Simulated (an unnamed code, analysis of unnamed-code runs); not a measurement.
# Charge state 0 of Tl_Na in NaCl (Fm-3m)

Aim: the structure, spin and electronic states of Tl_Na in NaCl (Fm-3m) with charge 0. The model is a cell of 64 host atoms with 1 Na taken out and 1 Tl put in.

Calculated with the unnamed code; plane-wave PAW DFT, PBEsol; relaxation and single points of a defect supercell.

## 1. The starting structure

The cell holds 64 atoms: 31 Na, 32 Cl and 1 Tl. Cell: a = 11.200 Å, b = 11.200 Å, c = 11.200 Å, α = 90.0°, β = 90.0°, γ = 90.0°. It derives from NaCl (space group Fm-3m). Nearest the centre at fractional (0.500, 0.500, 0.500): Tl57 at 0.00 Å, Cl63 at 2.80 Å, Cl62 at 2.80 Å, Cl61 at 2.80 Å, Cl31 at 2.80 Å, Cl46 at 2.80 Å, Cl53 at 2.80 Å, Na58 at 3.96 Å.

Screening for the image-charge correction: ε∞ = 2.57, ε0 = 6.01, from a response run on this crystal (DFPT, PBEsol) at that run's own cell.

The cell's shortest repeat is 11.2 Å.

## 2. Geometry, PBEsol

Random displacements of about 0.05 Å break the site symmetry at the start, so that the relaxation can reach a distorted minimum if there is one. Forces are taken at the zone centre alone.

File q0.relax_smeared/input.yaml:

```yaml
crystal:
  lattice:
    - [11.2, 0.0, 0.0]
    - [0.0, 11.2, 0.0]
    - [0.0, 0.0, 11.2]
  atoms:
    - { symbol: Na, position: [0.0, 0.0, 0.0] }
    - { symbol: Na, position: [0.0, 0.25, 0.25] }
    - { symbol: Na, position: [0.25, 0.0, 0.25] }
    - { symbol: Na, position: [0.25, 0.25, 0.0] }
    - { symbol: Cl, position: [0.0, 0.0, 0.25] }
    - { symbol: Cl, position: [0.0, 0.25, 0.0] }
    - { symbol: Cl, position: [0.25, 0.0, 0.0] }
    - { symbol: Cl, position: [0.25, 0.25, 0.25] }
    - { symbol: Na, position: [0.0, 0.0, 0.5] }
    - { symbol: Na, position: [0.0, 0.25, 0.75] }
    - { symbol: Na, position: [0.25, 0.0, 0.75] }
    - { symbol: Na, position: [0.25, 0.25, 0.5] }
    - { symbol: Cl, position: [0.0, 0.0, 0.75] }
    - { symbol: Cl, position: [0.0, 0.25, 0.5] }
    - { symbol: Cl, position: [0.25, 0.0, 0.5] }
    - { symbol: Cl, position: [0.25, 0.25, 0.75] }
    - { symbol: Na, position: [0.0, 0.5, 0.0] }
    - { symbol: Na, position: [0.0, 0.75, 0.25] }
    - { symbol: Na, position: [0.25, 0.5, 0.25] }
    - { symbol: Na, position: [0.25, 0.75, 0.0] }
    - { symbol: Cl, position: [0.0, 0.5, 0.25] }
    - { symbol: Cl, position: [0.0, 0.75, 0.0] }
    - { symbol: Cl, position: [0.25, 0.5, 0.0] }
    - { symbol: Cl, position: [0.25, 0.75, 0.25] }
    - { symbol: Na, position: [0.0, 0.5, 0.5] }
    - { symbol: Na, position: [0.0, 0.75, 0.75] }
    - { symbol: Na, position: [0.25, 0.5, 0.75] }
    - { symbol: Na, position: [0.25, 0.75, 0.5] }
    - { symbol: Cl, position: [0.0, 0.5, 0.75] }
    - { symbol: Cl, position: [0.0, 0.75, 0.5] }
    - { symbol: Cl, position: [0.25, 0.5, 0.5] }
    - { symbol: Cl, position: [0.25, 0.75, 0.75] }
    - { symbol: Na, position: [0.5, 0.0, 0.0] }
    - { symbol: Na, position: [0.5, 0.25, 0.25] }
    - { symbol: Na, position: [0.75, 0.0, 0.25] }
    - { symbol: Na, position: [0.75, 0.25, 0.0] }
    - { symbol: Cl, position: [0.5, 0.0, 0.25] }
    - { symbol: Cl, position: [0.5, 0.25, 0.0] }
    - { symbol: Cl, position: [0.75, 0.0, 0.0] }
    - { symbol: Cl, position: [0.75, 0.25, 0.25] }
    - { symbol: Na, position: [0.5, 0.0, 0.5] }
    - { symbol: Na, position: [0.5, 0.25, 0.75] }
    - { symbol: Na, position: [0.75, 0.0, 0.75] }
    - { symbol: Na, position: [0.75, 0.25, 0.5] }
    - { symbol: Cl, position: [0.5, 0.0, 0.75] }
    - { symbol: Cl, position: [0.5, 0.25, 0.5] }
    - { symbol: Cl, position: [0.75, 0.0, 0.5] }
    - { symbol: Cl, position: [0.75, 0.25, 0.75] }
    - { symbol: Na, position: [0.5, 0.5, 0.0] }
    - { symbol: Na, position: [0.5, 0.75, 0.25] }
    - { symbol: Na, position: [0.75, 0.5, 0.25] }
    - { symbol: Na, position: [0.75, 0.75, 0.0] }
    - { symbol: Cl, position: [0.5, 0.5, 0.25] }
    - { symbol: Cl, position: [0.5, 0.75, 0.0] }
    - { symbol: Cl, position: [0.75, 0.5, 0.0] }
    - { symbol: Cl, position: [0.75, 0.75, 0.25] }
    - { symbol: Tl, position: [0.5, 0.5, 0.5] }
    - { symbol: Na, position: [0.5, 0.75, 0.75] }
    - { symbol: Na, position: [0.75, 0.5, 0.75] }
    - { symbol: Na, position: [0.75, 0.75, 0.5] }
    - { symbol: Cl, position: [0.5, 0.5, 0.75] }
    - { symbol: Cl, position: [0.5, 0.75, 0.5] }
    - { symbol: Cl, position: [0.75, 0.5, 0.5] }
    - { symbol: Cl, position: [0.75, 0.75, 0.75] }
  host:
    repeats: [2, 2, 2]
    atoms:
      - { symbol: Na, position: [0.0, 0.0, 0.0] }
      - { symbol: Na, position: [0.0, 0.5, 0.5] }
      # ... 6 more atoms of the perfect host
basis:
  ecutwfc: 420
  xc_grid: 2
hamiltonian:
  xc: pbesol
kpoints:
  mp_grid: { grid: [1, 1, 1] }
scf:
  occupations: { method: fermi_dirac, width: 0.01 }
  max_iter: 100
output:
  forces: true
  charged_corrections:
    epsilon: 2.57
    static_epsilon: 6.01
    defect_position: [0.5, 0.5, 0.5]
relax:
  f_tol: 0.01
  max_steps: 80
  random_displacement: { amplitude: 0.05, seed: 1652 }
checkpoint:
  write: "../q0.relax_smeared.run"
  compress: false
  write_wavefunctions: true
  write_every: 100000
```

The run is started by

```console
$ dft run input.yaml --threads 4 --pin off --max-ram 14131MiB --backend cpu --events-out ev --progress --plain --runs-dir out
```

Numbers of over 12 decimals in the logs are rounded to 6 here.

The program printed:

```text
[... repeated set-up lines and file paths are left out, and long positions are rounded to six places ...]
Engine: dft, aarch64-unknown-linux-gnu
Pseudopotentials: kind: paw
Pseudopotential: Na, paw, valence charge 9, recommended cutoff 420 eV (normal), Na.paw
Pseudopotential: Cl, paw, valence charge 7, recommended cutoff 420 eV (normal), Cl.paw
Pseudopotential: Tl, paw, valence charge 13, recommended cutoff 420 eV (normal), Tl.paw
Functional definition: PBEsol
  exchange = pbesol_x
  correlation = pbesol_c
Crystal: 64 atoms, lattice volume = 1404.928 Å³
Basis set: ecut = 420 eV, 27609 PW (Γ), exchange–correlation on 150×150×150 points (8 copies of the dense FFT grid, shifted against one another)
Bands: 322, of which v1, the nominal top of the filled ones, is band 258 counted from 1 (257 counted from 0)
Symmetry: 1 space group operations
k-points: 1
Non-local potential: Na, projectors of the file, l = 0: 3, l = 1: 2, l = 2: 1
Non-local potential: Cl, projectors of the file, l = 0: 2, l = 1: 2, l = 2: 2
Non-local potential: Tl, projectors of the file, l = 0: 2, l = 1: 2, l = 2: 2, l = 3: 1
PAW form: soft (Blöchl's): semilocal exchange-correlation on the pseudo side does not see the compensation charge
PAW frozen core: Na, regenerated for the run's functional, and the local potential with it (the file was generated under x = pbe(κ = 0.804, μ = 0.219515), c = pbe(β = 0.066725))
PAW frozen core: Cl, regenerated for the run's functional, and the local potential with it (the file was generated under x = pbe(κ = 0.804, μ = 0.219515), c = pbe(β = 0.066725))
PAW frozen core: Tl, regenerated for the run's functional, and the local potential with it (the file was generated under x = pbe(κ = 0.804, μ = 0.219515), c = pbe(β = 0.066725))
PAW one-centre angular grid: Na, 110 points (default); XC on 64 Gauss nodes
PAW one-centre angular grid: Cl, 110 points (default); XC on 64 Gauss nodes
PAW one-centre angular grid: Tl, 590 points (default); XC on 64 Gauss nodes
Initial density: superposition of atomic densities (neutral atoms: chi_scale 0, normalization atom), corrected by the library's trained network
Initial wavefunctions: pseudopotential atomic-orbital guess
Functional: x = pbesol(κ = 0.804, μ = 0.123457), c = pbesol(β = 0.046)
SCF iter   1: F=—  HF=-91106.189487 eV  |F-HF|=—  |Δ(HF+E_count)|=         —  Δρ=3.81e-3  dr2=2.75e-1  ethr=1.77e-3  ⟨swp⟩=6.0  Hψ=1215  notcnv=0  defer=6
preconditioner: auto → Resta (q_TF=auto, 2.309 Å⁻¹)  ε∞=2.7  [insulator: Δε(μ)=3.060 eV  Ē_g=12.263 eV  σ=0.010 eV  W_gap=1.00  n_scr=256 (ndim 8)  ℏωp=16.2 eV  f_vac=0.027  D(μ)=0.00/eV (n_scr^D=0)  ε∞_Penn≈2.7]
SCF iter   2: F=—  HF=-91106.072457 eV  |F-HF|=—  |Δ(HF+E_count)|=   1.17e-1  Δρ=1.36e-3  dr2=3.59e-2  ethr=5.32e-5  ⟨swp⟩=2.0  Hψ=468  notcnv=0  defer=60
SCF iter   3: F=—  HF=-91106.064980 eV  |F-HF|=—  |Δ(HF+E_count)|=   7.48e-3  Δρ=4.03e-4  dr2=2.49e-3  ethr=6.96e-6  ⟨swp⟩=2.0  Hψ=397  notcnv=0  defer=60
SCF iter   4: F=—  HF=-91106.063860 eV  |F-HF|=—  |Δ(HF+E_count)|=   1.12e-3  Δρ=1.05e-4  dr2=9.52e-5  ethr=4.82e-7  ⟨swp⟩=2.0  Hψ=460  notcnv=0  defer=60
SCF iter   5: F=—  HF=-91106.063847 eV  |F-HF|=—  |Δ(HF+E_count)|=   1.25e-5  Δρ=2.89e-5  dr2=1.01e-5  ethr=1.85e-8  ⟨swp⟩=2.0  Hψ=580  notcnv=0  defer=60
SCF iter   6: F=-91106.063860 eV  HF=-91106.063860 eV  |F-HF|=1.85e-8  |Δ(HF+E_count)|=   1.31e-5  Δρ=5.96e-6  dr2=4.72e-7  ethr=4.84e-10  ⟨swp⟩=4.0  Hψ=939  notcnv=0
SCF 1 converged in 6 iterations: F = -91106.063860 eV  dr2 = 4.72e-7
  greatest PAW one-centre occupation: 0.999 electrons in one spin orbital (limit 2), on the Na atom at site 48 (counted from 0), in its partial waves of l = 0
relax step   1: F+E_penalty+E_count = -91106.06386032 eV  Δ(F+E_penalty+E_count) = +0.000e0 eV  max|allowed force component| = 1.091e0 eV/Å  Δτ_max = 0.0000 Å  (6 SCF iters, dr2 threshold 2.50e-6 eV, accepted)
[... the SCF cycles and remarks between the steps are left out from here to the last step ...]
relax step   2: F+E_penalty+E_count = -91106.69811712 eV  Δ(F+E_penalty+E_count) = -6.343e-1 eV  max|allowed force component| = 1.229e-1 eV/Å  Δτ_max = 0.1999 Å  (5 SCF iters, dr2 threshold 7.44e-5 eV, accepted)
relax step   3: F+E_penalty+E_count = -91106.76897364 eV  Δ(F+E_penalty+E_count) = -7.086e-2 eV  max|allowed force component| = 1.509e-2 eV/Å  Δτ_max = 0.0510 Å  (6 SCF iters, dr2 threshold 9.43e-7 eV, accepted)
SCF iter   1: F=—  HF=-91106.776228 eV  |F-HF|=—  |Δ(HF+E_count)|=         —  Δρ=6.21e-4  dr2=4.06e-3  ethr=6.34e-6  ⟨swp⟩=5.0  Hψ=737  notcnv=0  defer=60
SCF iter   2: F=—  HF=-91106.774915 eV  |F-HF|=—  |Δ(HF+E_count)|=   1.31e-3  Δρ=3.23e-4  dr2=1.01e-3  ethr=7.87e-7  ⟨swp⟩=2.0  Hψ=372  notcnv=0  defer=60
SCF iter   3: F=—  HF=-91106.774454 eV  |F-HF|=—  |Δ(HF+E_count)|=   4.61e-4  Δρ=2.40e-5  dr2=8.50e-6  ethr=1.96e-7  ⟨swp⟩=2.0  Hψ=489  notcnv=0  defer=60
SCF iter   4: F=—  HF=-91106.770383 eV  |F-HF|=—  |Δ(HF+E_count)|=   4.07e-3  Δρ=1.48e-5  dr2=3.25e-6  ethr=1.65e-9  ⟨swp⟩=2.0  Hψ=521  notcnv=0  defer=60
SCF iter   5: F=—  HF=-91106.770385 eV  |F-HF|=—  |Δ(HF+E_count)|=   2.27e-6  Δρ=4.87e-6  dr2=3.23e-7  ethr=6.29e-10  ⟨swp⟩=2.0  Hψ=496  notcnv=0  defer=60
SCF iter   6: F=-91106.770385 eV  HF=-91106.770385 eV  |F-HF|=2.33e-8  |Δ(HF+E_count)|=   1.86e-7  Δρ=1.55e-6  dr2=3.13e-8  ethr=1.94e-11  ⟨swp⟩=4.0  Hψ=895  notcnv=0
SCF 4 converged in 6 iterations: F = -91106.770385 eV  dr2 = 3.13e-8
relax step   4: F+E_penalty+E_count = -91106.77038522 eV  Δ(F+E_penalty+E_count) = -1.412e-3 eV  max|allowed force component| = 7.511e-4 eV/Å  Δτ_max = 0.0093 Å  (6 SCF iters, accepted)
NSCF: frozen V_eff on 1 k-points
the band table was solved once a step of the walk had ended and its energy, with any forces and stress, was formed, with the checks that follow a solve (1280 applications of the Hamiltonian). They found nothing against the state; [...]
SCF converged after 6 iterations
Free energy (F): -91106.770385 eV
Harris-Foulkes:  -91106.770385 eV  (|F-HF|=2.33e-8)
Internal energy: -91106.770385 eV  (E = F + TS)
E sigma→0 (E₀):  -91106.770385 eV
Fermi energy:    4.548353 eV
--- Per-component energies (eV) ---
  E_band       = -7170.418329
  E_kinetic    = 9260.003117
  E_local      = -48187.551775  (includes V_loc(G=0)·N_el)
  E_nonlocal   = 4839.310954
  E_hartree    = 16953.240753
  E_xc         = -4833.241726
  E_vxc        = -5595.381088  (∫ρ·V_xc dr)
  E_paw        = -38411.687283  (= ΣΔE_a)
  E_vpaw       = -1393.277765  (= ΣTr[D̂ρ^β])
  E_aug_tail   = 0.002549  (compensation charges beyond the density's cutoff)
  E_ewald      = -30731.090575
  E_core_change = 4.243599  (= ΣΔE_core)
  E_smearing   = -0.000000  (= −TS)
  E_closure    = 0.000000  (closes the sum)
  Σ components = -91106.770385   (vs F -91106.770385, Δ=0.00e0)
--- Forces (eV/Å), atoms counted from 1 ---
  atom   1  Na    -0.00030467    -0.00023275    -0.00029220
  atom   2  Na    -0.00034378     0.00010410    -0.00047564
  [... 9 atoms left out ...]
  atom  12  Na     0.00029211     0.00040069     0.00013341
  [... 18 atoms left out ...]
  atom  31  Cl    -0.00038924     0.00009422     0.00045576
  [... 2 atoms left out ...]
  atom  34  Na     0.00031619     0.00021493     0.00048193
  [... 7 atoms left out ...]
  atom  42  Na    -0.00029726     0.00005689    -0.00028151
  [... 3 atoms left out ...]
  atom  46  Cl    -0.00001364    -0.00072542    -0.00000662
  [... 6 atoms left out ...]
  atom  53  Cl     0.00044515    -0.00016814    -0.00034136
  [... 3 atoms left out ...]
  atom  57  Tl    -0.00022286    -0.00018158     0.00067294
  [... 3 atoms left out ...]
  atom  61  Cl    -0.00014476     0.00015204     0.00074462
  atom  62  Cl     0.00027325     0.00022036     0.00028096
  atom  63  Cl     0.00075053     0.00026738     0.00026738
  [... 1 atom left out ...]
  max |Σ_I F_I| component: 3.74e-5 eV/Å
--- Band table (eV) ---
  k-point 0: bands = ["-47.1890", "-47.1889", "-47.1888", "-47.1887", [... 314 left out ...] "11.0025", "11.0026", "11.0798", "11.0799"]
--- Relaxed structure (4 steps of the walk, 4 accepted, 0 SCFs on fresh bases) ---
  F+E_penalty+E_count = -91106.77038522 eV   max|allowed force component| = 7.511e-4 eV/Å
  atoms:
    - { symbol: Na, position: [0.000268, 0.000163, 0.000218] }
    - { symbol: Na, position: [0.000238, 0.250180, 0.250216] }
    [... 9 atoms left out ...]
    - { symbol: Na, position: [0.248193, 0.248096, 0.500135] }
    [... 18 atoms left out ...]
    - { symbol: Cl, position: [0.234588, 0.500135, 0.500076] }
    [... 2 atoms left out ...]
    - { symbol: Na, position: [0.500216, 0.248198, 0.248042] }
    [... 7 atoms left out ...]
    - { symbol: Na, position: [0.500317, 0.248196, 0.752150] }
    [... 3 atoms left out ...]
    - { symbol: Cl, position: [0.500242, 0.234595, 0.500115] }
    [... 6 atoms left out ...]
    - { symbol: Cl, position: [0.500205, 0.500237, 0.234371] }
    [... 3 atoms left out ...]
    - { symbol: Tl, position: [0.500243, 0.500243, 0.499999] }
    [... 3 atoms left out ...]
    - { symbol: Cl, position: [0.500313, 0.500219, 0.765663] }
    - { symbol: Cl, position: [0.500233, 0.765893, 0.500092] }
    - { symbol: Cl, position: [0.765880, 0.500164, 0.500095] }
    [... 1 atom left out ...]
```

It took 35 s on 4 threads of Arm Neoverse V1, shared host; peak memory 1.6 GiB; 2.2 min of CPU time.

Step by step:

```
step  energy less that of the first step (eV)  largest force component (eV/Å)
   1                                   0.0000                          1.0908
   2                                  -0.6343                          0.1229
   3                                  -0.7051                          0.0151
   4                                  -0.7065                          0.0008
```

The atoms that moved most (Å, from the sites as typed, ahead of the random displacement, the mean shift of all atoms taken out):

```
atom      dx      dy      dz  length
Cl53  -0.001   0.001  -0.176   0.176
Cl62   0.000   0.176   0.000   0.176
Cl31  -0.175  -0.001  -0.001   0.175
Cl63   0.175   0.000   0.000   0.175
Cl46   0.000  -0.175   0.000   0.175
Cl61   0.001   0.000   0.174   0.174
Na50   0.000   0.024  -0.024   0.033
Na19  -0.024   0.000  -0.023   0.033
```

The largest force component ends at 0.0008 eV/Å, within the tolerance of 0.01 eV/Å. The energy fell by 0.71 eV, counted from the randomly displaced start.

Neighbours of Tl57 at the end:

```
atom  distance (Å)
Cl53         2.975
Cl63         2.975
Cl46         2.975
Cl62         2.975
Cl31         2.975
Cl61         2.975
Na51         3.991
Na28         3.991
Na34         3.991
Na50         3.992
Na60         3.992
Na19         3.992
Na27         3.992
Na58         3.993
Na44         3.993
Na42         3.993
```

[end of part 1 of 2]

[Logs are printed without paths, hosts, clocks, repeated set-up lines and the standing remarks that a program may print on its own settings, such as how far it seeks lower states.]

[Hosts, paths, dates, database ids (printed as entryN), source tags and the programs' standing remarks are cut or masked in the printed files.]

[A defect's name tells the site on which it was built; relaxed atoms can leave that site.]

[For some hosts the program warned that the k-mesh of the response run may be too coarse for force constants and the static dielectric constant; such warnings are not shown here.]
